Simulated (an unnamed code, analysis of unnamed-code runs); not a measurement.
## BN (F-43m): the host for defect calculations

Before any defect goes in: BN (F-43m) at rest, and how it screens a charge.

Method: plane-wave PAW DFT, LDA; relaxation of the host's cell and atoms, in the first sound run; inputs show where later runs differ, in the unnamed code.

## (1) Starting point

The structure is cubic, space group F-43m (No. 216). The conventional cell has a = 3.606 Å, b = 3.606 Å, c = 3.606 Å, α = 90.00°, β = 90.00°, γ = 90.00°. Nearest to B lie 4 N at 1.56 Å. Nearest to N lie 4 B at 1.56 Å. Farther neighbours and most contacts between anions are not listed.

## (2) Host cell relaxation

Cell and atoms are relaxed together, until forces and stress fall under their thresholds.

The input, cell/input.yaml:

```yaml
crystal:
  lattice:
    - [0.0, 1.8028977, 1.8028977]
    - [1.8028977, 0.0, 1.8028977]
    - [1.8028977, 1.8028977, 0.0]
  atoms:
    - { symbol: B, position: [0.0, 0.0, 0.0] }
    - { symbol: "N", position: [0.25, 0.25, 0.25] }
basis:
  ecutwfc: 420
  xc_grid: 2
hamiltonian:
  xc: lda
kpoints:
  mp_grid: { grid: [13, 13, 13] }
scf:
  occupations: { method: fixed }
  max_iter: 100
relax:
  f_tol: 0.005
  max_steps: 60
  cell: {}
output:
  forces: true
  stress: true
checkpoint:
  write: "../cell.run"
  compress: false
  write_wavefunctions: false
  write_every: 100000
```

Started as:

```console
> dft run input.yaml --threads 4 --pin off --max-ram 8478MiB --backend cpu --events-out ev --progress --plain --runs-dir out
```

Numbers of over 12 decimals in the logs are rounded to 6 here.

Log:

```text
[... repeated set-up lines and file paths are left out, and long positions are rounded to six places ...]
Engine: dft, aarch64-unknown-linux-gnu
Pseudopotentials: kind: paw
Pseudopotential: B, paw, valence charge 3, recommended cutoff 420 eV (normal), B.paw
Pseudopotential: N, paw, valence charge 5, recommended cutoff 420 eV (normal), N.paw
Functional definition: SPW92
  exchange = slater_x
  correlation = pw_c
Crystal: 2 atoms, lattice volume = 11.720 Å³
Basis set: ecut = 420 eV, 259 PW (Γ), exchange–correlation on 36×36×36 points (8 copies of the dense FFT grid, shifted against one another)
Bands: 8, of which v1, the nominal top of the filled ones, is band 4 counted from 1 (3 counted from 0)
Symmetry: 24 space group operations
Space group: F-43m (ITA 216), of the structure as read, at distance tolerance 2.3e-5 Å
k-points: 84 of 2197 (time reversal used)
Non-local potential: B, projectors of the file, l = 0: 2, l = 1: 2, l = 2: 1
Non-local potential: N, projectors of the file, l = 0: 2, l = 1: 2, l = 2: 1
PAW form: soft (Blöchl's): semilocal exchange-correlation on the pseudo side does not see the compensation charge
PAW frozen core: B, regenerated for the run's functional, and the local potential with it (the file was generated under x = pbe(κ = 0.804, μ = 0.219515), c = pbe(β = 0.066725))
PAW frozen core: N, regenerated for the run's functional, and the local potential with it (the file was generated under x = pbe(κ = 0.804, μ = 0.219515), c = pbe(β = 0.066725))
PAW one-centre angular grid: B, 110 points (default); XC on 64 Gauss nodes
PAW one-centre angular grid: N, 110 points (default); XC on 64 Gauss nodes
Initial density: superposition of atomic densities (neutral atoms: chi_scale 0, normalization atom), corrected by the library's trained network
Initial wavefunctions: pseudopotential atomic-orbital guess
Functional: x = slater, c = lda
SCF iter   1: F=—  HF=-526.463880 eV  |F-HF|=—  |Δ(HF+E_count)|=         —  Δρ=7.48e-3  dr2=4.77e-3  ethr=1.77e-3  ⟨swp⟩=3.8  Hψ=3833  notcnv=0  defer=133
preconditioner: auto → none  [insulator: Δε(μ)=4.388 eV  Ē_g=19.925 eV  n_scr=0 (ndim 8)  ℏωp=30.7 eV  f_vac=0.000  ε∞_Penn≈3.4]
SCF iter   2: F=—  HF=-526.462539 eV  |F-HF|=—  |Δ(HF+E_count)|=   1.34e-3  Δρ=3.23e-3  dr2=4.45e-4  ethr=5.97e-5  ⟨swp⟩=2.1  Hψ=1551  notcnv=0  defer=159
SCF iter   3: F=—  HF=-526.462399 eV  |F-HF|=—  |Δ(HF+E_count)|=   1.39e-4  Δρ=1.36e-3  dr2=7.33e-5  ethr=5.56e-6  ⟨swp⟩=2.8  Hψ=1145  notcnv=0  defer=159
SCF iter   4: F=—  HF=-526.462378 eV  |F-HF|=—  |Δ(HF+E_count)|=   2.12e-5  Δρ=3.59e-4  dr2=5.09e-6  ethr=9.16e-7  ⟨swp⟩=1.0  Hψ=672  notcnv=0
iter 5 did not close the SCF: its close was put off for the readings that it lacked (scf_convergence_deferred on its scf_iter line)
SCF iter   5: F=-526.462377 eV  HF=-526.462377 eV  |F-HF|=2.55e-8  |Δ(HF+E_count)|=   1.43e-6  Δρ=4.42e-5  dr2=8.29e-8  ethr=6.36e-8  ⟨swp⟩=1.0  Hψ=672  notcnv=0
SCF iter   6: F=-526.462377 eV  HF=-526.462377 eV  |F-HF|=1.33e-11  |Δ(HF+E_count)|=   5.08e-9  Δρ=2.54e-6  dr2=2.52e-10  ethr=1.04e-9  ⟨swp⟩=2.0  Hψ=2342  notcnv=0
SCF 1 converged in 6 iterations: F = -526.462377 eV  dr2 = 2.52e-10
  greatest PAW one-centre occupation: 0.780 electrons in one spin orbital (limit 2), on the N atom at site 1 (counted from 0), in its partial waves of l = 0
relax step   1: F+E_penalty+E_count = -526.46237662 eV  Δ(F+E_penalty+E_count) = +0.000e0 eV  max|allowed force component| = 4.210e-16 eV/Å  Δτ_max = 0.0000 Å  P = -8.165 GPa  Ω = 11.720 Å³  (6 SCF iters, dr2 threshold 1.00e-7 eV, accepted)
[... the SCF cycles and remarks between the steps are left out from here to the last step ...]
relax step   2: F+E_penalty+E_count = -526.46865719 eV  Δ(F+E_penalty+E_count) = -6.281e-3 eV  max|allowed force component| = 1.469e-16 eV/Å  Δτ_max = 0.0000 Å  P = -3.406 GPa  Ω = 11.580 Å³  energy of the carried Pulay correction = +1.174e-3 eV  (4 SCF iters, dr2 threshold 2.00e-7 eV, accepted)
relax step   3: F+E_penalty+E_count = -526.47052026 eV  Δ(F+E_penalty+E_count) = -1.863e-3 eV  max|allowed force component| = 1.342e-16 eV/Å  Δτ_max = 0.0000 Å  P = +0.084 GPa  Ω = 11.481 Å³  energy of the carried Pulay correction = +2.005e-3 eV  (4 SCF iters, dr2 threshold 2.00e-7 eV, accepted)
relax step   4: F+E_penalty+E_count = -526.47050091 eV  Δ(F+E_penalty+E_count) = +1.935e-5 eV  max|allowed force component| = 1.307e-16 eV/Å  Δτ_max = 0.0000 Å  P = -0.002 GPa  Ω = 11.483 Å³  energy of the carried Pulay correction = +1.985e-3 eV  (3 SCF iters, dr2 threshold 1.77e-8 eV, accepted)
relax step   5: F+E_penalty+E_count = -526.46867026 eV  Δ(F+E_penalty+E_count) = +1.831e-3 eV  max|allowed force component| = 1.492e-16 eV/Å  Δτ_max = 0.0000 Å  P = -0.256 GPa  Ω = 11.483 Å³  stress off target by 2.56e-1 GPa  SCF on the basis re-selected at this cell (its energy is not comparable with the rows above)  (5 SCF iters)
relax step   6: F+E_penalty+E_count = -526.46873516 eV  Δ(F+E_penalty+E_count) = -6.491e-5 eV  max|allowed force component| = 1.457e-16 eV/Å  Δτ_max = 0.0000 Å  P = -0.008 GPa  Ω = 11.476 Å³  energy of the carried Pulay correction = +5.916e-5 eV  (3 SCF iters, dr2 threshold 1.64e-7 eV, accepted)
iter 1 solved again at ethr=3.32e-9 eV; its pass at ethr=3.10e-3 eV (dr2=2.65e-7 eV) is discarded
SCF iter   1: F=—  HF=-526.468592 eV  |F-HF|=—  |Δ(HF+E_count)|=         —  Δρ=2.43e-5  dr2=3.52e-8  ethr=3.32e-9  ⟨swp⟩=3.0  Hψ=5741  notcnv=0  defer=136
SCF iter   2: F=—  HF=-526.468592 eV  |F-HF|=—  |Δ(HF+E_count)|=   9.56e-9  Δρ=1.16e-5  dr2=5.68e-9  ethr=4.40e-10  ⟨swp⟩=1.3  Hψ=721  notcnv=0  defer=135
SCF iter   3: F=—  HF=-526.468592 eV  |F-HF|=—  |Δ(HF+E_count)|=   1.26e-9  Δρ=3.90e-6  dr2=1.33e-9  ethr=7.10e-11  ⟨swp⟩=2.0  Hψ=1003  notcnv=0  defer=135
SCF iter   4: F=-526.468592 eV  HF=-526.468592 eV  |F-HF|=1.02e-12  |Δ(HF+E_count)|=  3.98e-10  Δρ=6.15e-7  dr2=9.44e-12  ethr=1.00e-12  ⟨swp⟩=4.0  Hψ=2883  notcnv=0
SCF 7 converged in 4 iterations: F = -526.468592 eV  dr2 = 9.44e-12
relax step   7: F+E_penalty+E_count = -526.46859155 eV  Δ(F+E_penalty+E_count) = +1.436e-4 eV  max|allowed force component| = 1.388e-16 eV/Å  Δτ_max = 0.0000 Å  P = -0.013 GPa  Ω = 11.476 Å³  stress off target by 1.26e-2 GPa  SCF on the basis re-selected at this cell (its energy is not comparable with the rows above)  (4 SCF iters)
basis re-selected at this cell: Δ(F+E_penalty+E_count) = +1.436e-4 eV, ΔP = -0.005 GPa vs the last step (what re-selecting the basis moved, of the pressure what is left beyond the Pulay correction that the steps carried, after the strain that the cell walked [...]
SCF converged after 4 iterations
Free energy (F): -526.468592 eV
Harris-Foulkes:  -526.468592 eV  (|F-HF|=1.02e-12)
Internal energy: -526.468592 eV  (E = F + TS)
E sigma→0 (E₀):  -526.468592 eV
Fermi energy:    11.392676 eV
--- Per-component energies (eV) ---
  E_band       = 27.369067
  E_kinetic    = 186.871470
  E_local      = -173.757652  (includes V_loc(G=0)·N_el)
  E_nonlocal   = 58.775167
  E_hartree    = 47.869143
  E_xc         = -92.988144
  E_vxc        = -116.099553  (∫ρ·V_xc dr)
  E_paw        = -191.532888  (= ΣΔE_a)
  E_vpaw       = -24.158755  (= ΣTr[D̂ρ^β])
  E_aug_tail   = 0.000098  (compensation charges beyond the density's cutoff)
  E_ewald      = -361.831663
  E_core_change = 0.125878  (= ΣΔE_core)
  E_smearing   = -0.000000  (= −TS)
  E_closure    = -0.000000  (closes the sum)
  Σ components = -526.468592   (vs F -526.468592, Δ=0.00e0)
--- Forces (eV/Å), atoms counted from 1 ---
  atom   1  B     -0.00000000    -0.00000000    -0.00000000
  atom   2  N     -0.00000000    -0.00000000    -0.00000000
  max |Σ_I F_I| component: 3.52e-16 eV/Å
--- Stress (GPa, compression-positive) ---
       -0.012617       0.000000       0.000000
        0.000000      -0.012617       0.000000
        0.000000       0.000000      -0.012617
  P = ⅓ Tr σ = -0.0126 GPa (-0.126 kbar)
--- Relaxed structure (5 steps of the walk, 5 accepted, 2 SCFs on fresh bases) ---
  F+E_penalty+E_count = -526.46859155 eV   max|allowed force component| = 1.388e-16 eV/Å   (the final SCF, on the basis selected at the relaxed cell)
  cell:  # Å, volume = 11.4761 Å³
    - [0, 1.790281, 1.790281]
    - [1.790281, 0, 1.790281]
    - [1.790281, 1.790281, 0]
  atoms:
    - { symbol: B, position: [0, 0, 0] }
    - { symbol: N, position: [0.250000, 0.250000, 0.250000] }
```

The job ended after 2.5 s (4 threads of Arm Neoverse V2, shared host; peak memory 0.26 GiB; 5.3 s of CPU time).

Step by step:

```
step  energy less that of the first step (eV)  largest force component (eV/Å)  pressure (GPa)  volume (Å³)
   1                                   0.0000                          0.0000           -8.16        11.72
   2                                  -0.0063                          0.0000           -3.41        11.58
   3                                  -0.0081                          0.0000            0.08        11.48
   4                                  -0.0081                          0.0000            0.00        11.48
   5                                  -0.0063                          0.0000           -0.26        11.48
   6                                  -0.0064                          0.0000           -0.01        11.48
  7*                                  -0.0062                          0.0000           -0.01        11.48
```

Relaxation steps marked * repeat the geometry before them on a plane-wave basis chosen anew for their cell, so energy and pressure can jump there. The log counts 2 steps on a newly chosen plane-wave basis, not all of them marked here; energy and pressure can jump at such steps.

Forces are held to the 24 operations that the run works with; a distortion that breaks them can't arise in this run.

```
conventional cell, symmetrised  before  after  change
                         a (Å)   3.606  3.581  -0.7 %
                         b (Å)   3.606  3.581  -0.7 %
                         c (Å)   3.606  3.581  -0.7 %
              volume (Å³/atom)    5.86   5.74  -2.1 %
```

Final coordinates:

```xyz
2
Lattice="0.0000 1.7903 1.7903 1.7903 0.0000 1.7903 1.7903 1.7903 0.0000" Properties=species:S:1:pos:R:3 pbc="T T T"
B     0.0000    0.0000    0.0000
N     0.8951    0.8951    0.8951
```

This step gave:

| Quantity | Value |
| --- | --- |
| pressure | -0.01262 GPa |

The relaxation ends with a pressure of -0.01 GPa.

## (3) Dielectric tensors of the host

The response to a uniform electric field gives the electronic dielectric tensor.

This step: plane-wave PAW DFPT, PBEsol; dielectric tensors, Born charges and zone-centre modes of the host (unnamed code).

The input, eps/input.yaml:

```yaml
crystal:
  lattice:
    - [0.0, 1.7902807329, 1.7902807329]
    - [1.7902807329, 0.0, 1.7902807329]
    - [1.7902807329, 1.7902807329, 0.0]
  atoms:
    - { symbol: B, position: [0.0, 0.0, 0.0] }
    - { symbol: "N", position: [0.25, 0.25, 0.25] }
basis:
  ecutwfc: 420
hamiltonian:
  xc: pbesol
kpoints:
  mp_grid: { grid: [11, 11, 11] }
scf:
  occupations: { method: fixed }
  max_iter: 100
phonons:
  method: dfpt
  dielectric: true
  rigid_motions: translations
```

Log:

```text
[...]
Crystal: 2 atoms, lattice volume = 11.476 Å³
Basis set: ecut = 420 eV, 229 PW (Γ), exchange–correlation on 36×36×36 points (8 copies of the dense FFT grid, shifted against one another)
Bands: 8, of which v1, the nominal top of the filled ones, is band 4 counted from 1 (3 counted from 0)
Symmetry: 24 space group operations
k-points: 216 of 1331 (irreducible under 4 space group operations, time reversal used)
[...]
SCF iter   1: F=—  HF=-533.833004 eV  |F-HF|=—  |Δ(HF+E_count)|=         —  Δρ=9.71e-3  dr2=8.09e-3  ethr=1.77e-3  ⟨swp⟩=3.9  Hψ=9815  notcnv=0  defer=349
[...]
SCF iter   6: F=-533.830290 eV  HF=-533.830290 eV  |F-HF|=2.07e-11  |Δ(HF+E_count)|=   3.68e-9  Δρ=5.69e-7  dr2=8.12e-12  ethr=1.25e-12  ⟨swp⟩=7.1  Hψ=9826  notcnv=0
SCF 1 converged in 6 iterations: F = -533.830290 eV  dr2 = 8.12e-12
[...]
NSCF: frozen V_eff on 6 k-points
DFPT response loops at Γ: preconditioner auto → none (the input reference at scf.mixing.eps_inf says where Resta's filter doesn't serve); β = 0.50; Broyden in place of MSR1
SCF converged after 6 iterations
Free energy (F): -533.830290 eV
[...]
Internal energy: -533.830290 eV  (E = F + TS)
E sigma→0 (E₀):  -533.830290 eV
Fermi energy:    11.604804 eV
[...]
--- Band table (eV; the first three rows and the last of 216) ---
[...]
[... further k-points left out ...]
--- Phonons (Γ-DFPT): 2 representative perturbations + reference, on 216 of 1331 k-points (Σ response iterations 6) ---
  k mesh reduced under 4 symmetry operations, with k and −k counted as one. Each operation leaves every solved perturbation unchanged. A smaller set is not considered because the run solves the response to a homogeneous field
  ASR residual: 1.539e-4 → 0.000e0 eV/Å²; symmetrization residual: 4.583e-7 eV/Å²
  ASR residual per site (eV/Å²): 5.47e-5 1.54e-4
  Γ frequencies (cm⁻¹): 0.00 0.00 0.00 1073.94 1073.94 1073.94
  ε∞ (high-frequency dielectric tensor):
        4.610913     0.000000    -0.000000
       -0.000000     4.610913    -0.000000
        0.000000     0.000000     4.610913
  ε⁰ (static dielectric tensor: ions relaxed, cell fixed):
        6.792370     0.000000     0.000000
       -0.000000     6.792370    -0.000000
        0.000000    -0.000000     6.792370
  ε⁰ − ε∞ (ionic part):
        2.181457     0.000000     0.000000
        0.000000     2.181457    -0.000000
        0.000000    -0.000000     2.181457
  softest optical mode at Γ: 1073.94 cm⁻¹; the repairs (sum rule, projections) moved no ω² at Γ by more than (1.75 cm⁻¹)²
  Born effective charges Z* (e; rows j = field, columns β = displacement):
    site 0:
         1.89213   -0.00000    0.00000
         0.00000    1.89213    0.00000
         0.00000   -0.00000    1.89213
    site 1:
        -1.89213    0.00000   -0.00000
        -0.00000   -1.89213   -0.00000
        -0.00000    0.00000   -1.89213
  Z* charge neutrality: 4.177e-6 e pre-enforcement
  k-mesh period / interband length: 27.9 Å / 1.29 Å = 21.62 at k = (0.0000, 0.4545, 0.4545), direct gap 9.443 eV — 14 or more, which is no proof of convergence
  optical modes at Γ without the LO–TO term, one row a degenerate level:
      ω (cm⁻¹)  modes    IR ((D/Å)²/amu)
       1073.94      3            40.6129
  optical modes at Γ + LO–TO along q̂ = [1.0000, 0.0000, 0.0000]:
      ω (cm⁻¹)  modes    IR ((D/Å)²/amu)
       1073.94      2            27.0753
       1303.46      1            13.5376
  optical modes at Γ + LO–TO along q̂ = [0.0000, 1.0000, 0.0000]:
      ω (cm⁻¹)  modes    IR ((D/Å)²/amu)
       1073.94      2            27.0753
       1303.46      1            13.5376
  optical modes at Γ + LO–TO along q̂ = [0.0000, 0.0000, 1.0000]:
      ω (cm⁻¹)  modes    IR ((D/Å)²/amu)
       1073.94      2            27.0753
       1303.46      1            13.5376
```

The job ended after 3.2 s (4 threads; peak memory 0.33 GiB; 9.2 s of CPU time).

Electronic dielectric tensor:

```
4.61 0.00 0.00
0.00 4.61 0.00
0.00 0.00 4.61
```

Static dielectric tensor:

```
6.79 0.00 0.00
0.00 6.79 0.00
0.00 0.00 6.79
```

The electronic dielectric tensor is isotropic, 4.61. The static dielectric tensor is isotropic, 6.79.

[end of part 1 of 2]

[Logs are printed without paths, hosts, clocks, repeated set-up lines and the standing remarks that a program may print on its own settings, such as how far it seeks lower states.]

[Hosts, paths, dates, database ids (printed as entryN), source tags and the programs' standing remarks are cut or masked in the printed files.]

[Runs of the host that timed out are not shown.]

[For some hosts the program warned that the k-mesh of the response run may be too coarse for force constants and the static dielectric constant; such warnings are not always shown.]
